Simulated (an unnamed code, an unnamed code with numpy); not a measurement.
# GaN: hot electrons and the phonons, part 3 of 4

Aim: follow the phonons of GaN as the electron temperature rises. The cell was relaxed beforehand at this level; its volume lies 6.2 % under that of the starting entry.

unnamed code; DFT LDA, scalar-relativistic, plane waves, PAW.

So far, highest frequency (cm⁻¹): step 4 (phonons, smearing width 0.05 eV, width 0.05 eV) 658. The relaxed cell has a = 4.181 Å (conventional setting).

## (8) Phonons, smearing width 0.5 eV, width 0.5 eV

The geometry of step 6 again, with the smearing width changed.

The input, input.yaml:

```yaml
crystal:
  lattice:
    - [0.0, 2.0905020354, 2.0905020354]
    - [2.0905020354, 0.0, 2.0905020354]
    - [2.0905020354, 2.0905020354, 0.0]
  atoms:
    - { symbol: Ga, position: [0.0, 0.0, 0.0] }
    - { symbol: "N", position: [0.5, 0.5, 0.5] }
kpoints:
  mp_grid: { grid: [14, 14, 14] }
hamiltonian:
  xc: lda
scf:
  occupations: { method: fermi_dirac, width: 0.5 }
  n_extra_bands: 8
output:
  eigenvalues: true
phonons:
  method: dfpt
  qmesh: [2, 2, 2]
  temperatures: { t_max: 1000, t_step: 50 }
  qpath:
    path:
      - [[0.0, 0.0, 0.0], [0.5, 0.0, 0.5], [0.625, 0.25, 0.625]]
      - [[0.375, 0.375, 0.75], [0.0, 0.0, 0.0], [0.5, 0.5, 0.5], [0.5, 0.25, 0.75], [0.5, 0.0, 0.5]]
    npoints: 10
```

Started as:

```sh
$ dft run input.yaml --threads 4 --pin off --max-ram 8192MiB --backend cpu --events-out ev --progress --plain --runs-dir out
```

Numbers of over 12 decimals in the logs are rounded to 6 here.

The program printed:

```text
[...]
Crystal: 2 atoms, lattice volume = 18.272 Å³
Basis set: ecut = 420 eV, 339 PW (Γ), exchange–correlation on 40×40×40 points (8 copies of the dense FFT grid, shifted against one another)
Bands: 17, of which v1, the nominal top of the filled ones, is band 9 counted from 1 (8 counted from 0)
Symmetry: 48 space group operations
k-points: 104 of 2744
[...]
optical modes at Γ + LO–TO along q̂ = [0.0000, 1.0000, 0.0000]:
      ω (cm⁻¹)  modes    IR ((D/Å)²/amu)
        261.15      2            49.8265
        659.50      1            24.9133
  optical modes at Γ + LO–TO along q̂ = [0.0000, 0.0000, 1.0000]:
      ω (cm⁻¹)  modes    IR ((D/Å)²/amu)
        261.15      2            49.8265
        659.50      1            24.9133
--- Phonons (arbitrary-q DFPT): 3 irreducible q on the 2×2×2 mesh ---
[...]
interpolated dispersion: 63 rows × 6 modes
[...]
[key lines of the parts left out:]
SCF converged after 7 iterations
Free energy (F): -4081.256652 eV
Fermi energy:    14.583799 eV
```

It took 27 s on 4 threads of Arm Neoverse V2, shared host; peak memory 0.83 GiB; 93 s of CPU time.

LO-TO term included. The phonon branches at the labelled points (cm⁻¹):

```
    point  branch 1  branch 2  branch 3  branch 4  branch 5  branch 6
        Γ         0         0         0       261       261       660
  halfway       145       145       239       338       338       606
        X       167       167       258       436       436       596
  halfway       163       193       256       424       454       580
        U       152       244       247       392       497       537
jump to K       152       244       247       392       497       537
  halfway       120       170       259       265       347       621
        Γ         0         0         0       261       261       660
  halfway       118       118       250       262       262       649
        L       156       156       270       270       364       632
  halfway       154       192       316       342       407       582
        W       201       229       229       433       502       502
  halfway       185       190       252       435       452       566
        X       167       167       258       436       436       596
```

The phonon branches as a text plot (rows in cm⁻¹):

```
    646 |****                    *****************
    618 |    ***                *                 ***
    591 |       ********     ***                     **        **
    563 |               *   *                          *     **
    536 |                ***                            *   *
    508 |                 **                             ***
    481 |               **                                 **
    453 |              *    *                           *    **
    426 |         *******    **                        * ********
    398 |        *       **                           * *
    371 |       *          *   *                ***  * *
    343 |      *            *   *              *   ****
    316 |    **              **  *            *      **
    289 |   *               ****  ***        *    ***  **
    261 |***    ************    *******************          ****
    234 |      *         ****    *                       ****
    206 |    **        **    ***           *           *******
    179 |         *****         * **                *** *    ****
    151 |   *  ***     *****     *        *   **********
    124 |  * **             *****   *       **
     96 |   *                    ***     * *
     69 | **                        **    *
     41 | *                          *  **
     14 |*                            ***
         Γ           X  U|K            Γ         L        W     X
```

Against step 6 (now smearing width 0.5 eV and width 0.5 eV), the free energy moves by -20.8 meV an atom, the log mean frequency goes from 278 cm⁻¹ to 284 cm⁻¹ and the mean frequency goes from 314 cm⁻¹ to 320 cm⁻¹.

## (9) Self-consistent run, smearing width 0.9 eV, width 0.9 eV

The geometry of step 7 again, with the smearing width changed.

input.yaml, the sections that differ from step 8:

```yaml
scf:
  occupations: { method: fermi_dirac, width: 0.9 }
  n_extra_bands: 8
output:
  forces: true
  stress: true
  eigenvalues: true
  populations: true
# crystal, kpoints, hamiltonian: as in step 8
# phonons: removed
```

The program printed:

```text
[...]
Crystal: 2 atoms, lattice volume = 18.272 Å³
Basis set: ecut = 420 eV, 339 PW (Γ)
Bands: 17, of which v1, the nominal top of the filled ones, is band 9 counted from 1 (8 counted from 0)
Symmetry: 48 space group operations
[...]
k-points: 104 of 2744
[...]
k-point 2: bands = [... 5 lower, -0.5411, 10.7786, 12.7863, 12.7863, 17.4684, 24.7325, 26.6879, 26.6879, ... 4 higher]
  k-point 103: bands = [... 5 lower, 2.3354, 7.3500, 8.2417, 8.6299, 18.2633, 23.3114, 23.7851, 24.1847, ... 4 higher]
--- Löwdin populations: 2 sites ---
  site symbol       q [e]
     0     Ga     12.2649
     1      N      5.6915
  spilling = 0.002423 (of n_electrons = 18.000000)
[key lines of the parts left out:]
SCF converged after 6 iterations
Free energy (F): -4081.464797 eV
Fermi energy:    14.954308 eV
P = ⅓ Tr σ = 8.2826 GPa (82.826 kbar)
```

Elapsed: 0.66 s, on 4 threads; peak memory 0.3 GiB.

Against step 7 (now smearing width 0.9 eV and width 0.9 eV), the free energy moves by -104.1 meV an atom and the pressure goes from 2.30 to 8.28 GPa.

## (10) Phonons, smearing width 0.9 eV, width 0.9 eV

The geometry of step 8 again, with the smearing width changed.

input.yaml, the sections that differ from step 9:

```yaml
output:
  eigenvalues: true
phonons:
  method: dfpt
  qmesh: [2, 2, 2]
  temperatures: { t_max: 1000, t_step: 50 }
  qpath:
    path:
      - [[0.0, 0.0, 0.0], [0.5, 0.0, 0.5], [0.625, 0.25, 0.625]]
      - [[0.375, 0.375, 0.75], [0.0, 0.0, 0.0], [0.5, 0.5, 0.5], [0.5, 0.25, 0.75], [0.5, 0.0, 0.5]]
    npoints: 10
# crystal, kpoints, hamiltonian, scf: as in step 9
```

The program printed:

```text
[...]
Crystal: 2 atoms, lattice volume = 18.272 Å³
Basis set: ecut = 420 eV, 339 PW (Γ), exchange–correlation on 40×40×40 points (8 copies of the dense FFT grid, shifted against one another)
Bands: 17, of which v1, the nominal top of the filled ones, is band 9 counted from 1 (8 counted from 0)
Symmetry: 48 space group operations
k-points: 104 of 2744
[...]
optical modes at Γ + LO–TO along q̂ = [0.0000, 1.0000, 0.0000]:
      ω (cm⁻¹)  modes    IR ((D/Å)²/amu)
        262.37      2            49.8265
        659.98      1            24.9133
  optical modes at Γ + LO–TO along q̂ = [0.0000, 0.0000, 1.0000]:
      ω (cm⁻¹)  modes    IR ((D/Å)²/amu)
        262.37      2            49.8265
        659.98      1            24.9133
--- Phonons (arbitrary-q DFPT): 3 irreducible q on the 2×2×2 mesh ---
[...]
interpolated dispersion: 63 rows × 6 modes
[...]
[key lines of the parts left out:]
SCF converged after 8 iterations
Free energy (F): -4081.464797 eV
Fermi energy:    14.954331 eV
```

Run time: 29 s. Hardware: 4 threads; peak memory 0.87 GiB.

LO-TO term included. Phonon branches along the path, in cm⁻¹:

```
    point  branch 1  branch 2  branch 3  branch 4  branch 5  branch 6
        Γ         0         0         0       262       262       660
  halfway       139       139       236       335       335       598
        X       167       167       258       426       426       578
  halfway       163       190       254       420       440       563
        U       153       236       243       399       473       522
jump to K       153       236       243       399       473       522
  halfway       125       160       249       295       344       598
        Γ         0         0         0       262       262       660
  halfway       120       120       230       283       283       626
        L       154       154       310       310       344       580
  halfway       155       190       301       363       413       542
        W       198       224       224       425       489       489
  halfway       182       187       250       426       442       550
        X       167       167       258       426       426       578
```

The phonon branches as a text plot (rows in cm⁻¹):

```
    646 |***                      **********
    619 |   ***                  *          **
    591 |      ***  **          *             *****
    564 |         **  **       *                   ***        ***
    536 |               **  ***                       **    **
    509 |                 **                            *  *
    481 |                 **                             ***
    454 |               **  *                           *   **
    426 |           *****    **                       ** ********
    399 |        ***     **                          *  *
    371 |       *          **  *                    * **
    344 |      *             ** *               ******
    316 |    **                * *             *******
    289 |   *               *** *****      ****       **
    261 |***    *********  *   ** *********  *          *     ***
    234 |      *         ***                *            *****
    206 |    **         *   ***  *                     ** ****
    179 |           ****       *  **       *        *** **  *****
    151 |   *  *****   ******   *         *   **********
    124 |  * **              *****  *       **
     96 |   *                     **     * *
     69 | **                        **   **
     41 | *                          *  *
     14 |*                            **
         Γ           X  U|K            Γ         L        W     X
```

Against step 8 (now smearing width 0.9 eV and width 0.9 eV), the free energy moves by -104.1 meV an atom, the Debye temperature moment2 goes from 659 K, from the second moment of the spectrum to 646 K, from the second moment of the spectrum and the mean frequency goes from 320 cm⁻¹ to 316 cm⁻¹.

## (11) The series

This step: DFT LDA, scalar-relativistic, plane waves, PAW (unnamed code with numpy post-processing).

At the cell of the ground state; adiabatic phonons, no LO-TO term. Series, by row:

```
Fermi-Dirac width x as an electron temperature (eV)  electron temperature (K)  pressure change (GPa)  gap between the band sets (eV)  Fermi level - valence top (eV)  largest force component (eV/Å)  highest Γ mode (cm⁻¹)  lowest optical Γ mode (cm⁻¹)  lowest mode off Γ (cm⁻¹)
                                               0.05                       580                  0.001                          0.6011                          0.3682                               0                  256.1                         256.1                     155.5
                                                0.2                      2321                  0.266                          0.6083                          0.6986                               0                  257.1                         257.1                     155.5
                                                0.5                      5802                    2.3                          0.6539                           1.215                               0                  261.1                         261.1                     155.5
                                                0.9                     10444                  8.287                          0.7451                           1.659                               0                  262.4                         262.4                     154.5
```

Frequency against Fermi-Dirac width x as an electron temperature:

```
Fermi-Dirac width x as an electron temperature (eV)  highest Γ mode (cm⁻¹)  lowest optical Γ mode (cm⁻¹)  lowest mode off Γ (cm⁻¹)
                                              0.050                    256                           256                       156
                                              0.200                    257                           257                       156
                                              0.500                    261                           261                       156
                                              0.900                    262                           262                       154
```

(Continued in part 4 of 4.)

[Launcher and loader lines and one remark on files are left out of these logs.]

[Logs are printed without paths, hosts, clocks, repeated set-up lines and the standing remarks that a program may print on its own settings, such as how far it seeks lower states.]

[Hosts, paths, dates, database ids (printed as entryN), source tags and the programs' standing remarks are cut or masked in the printed files.]
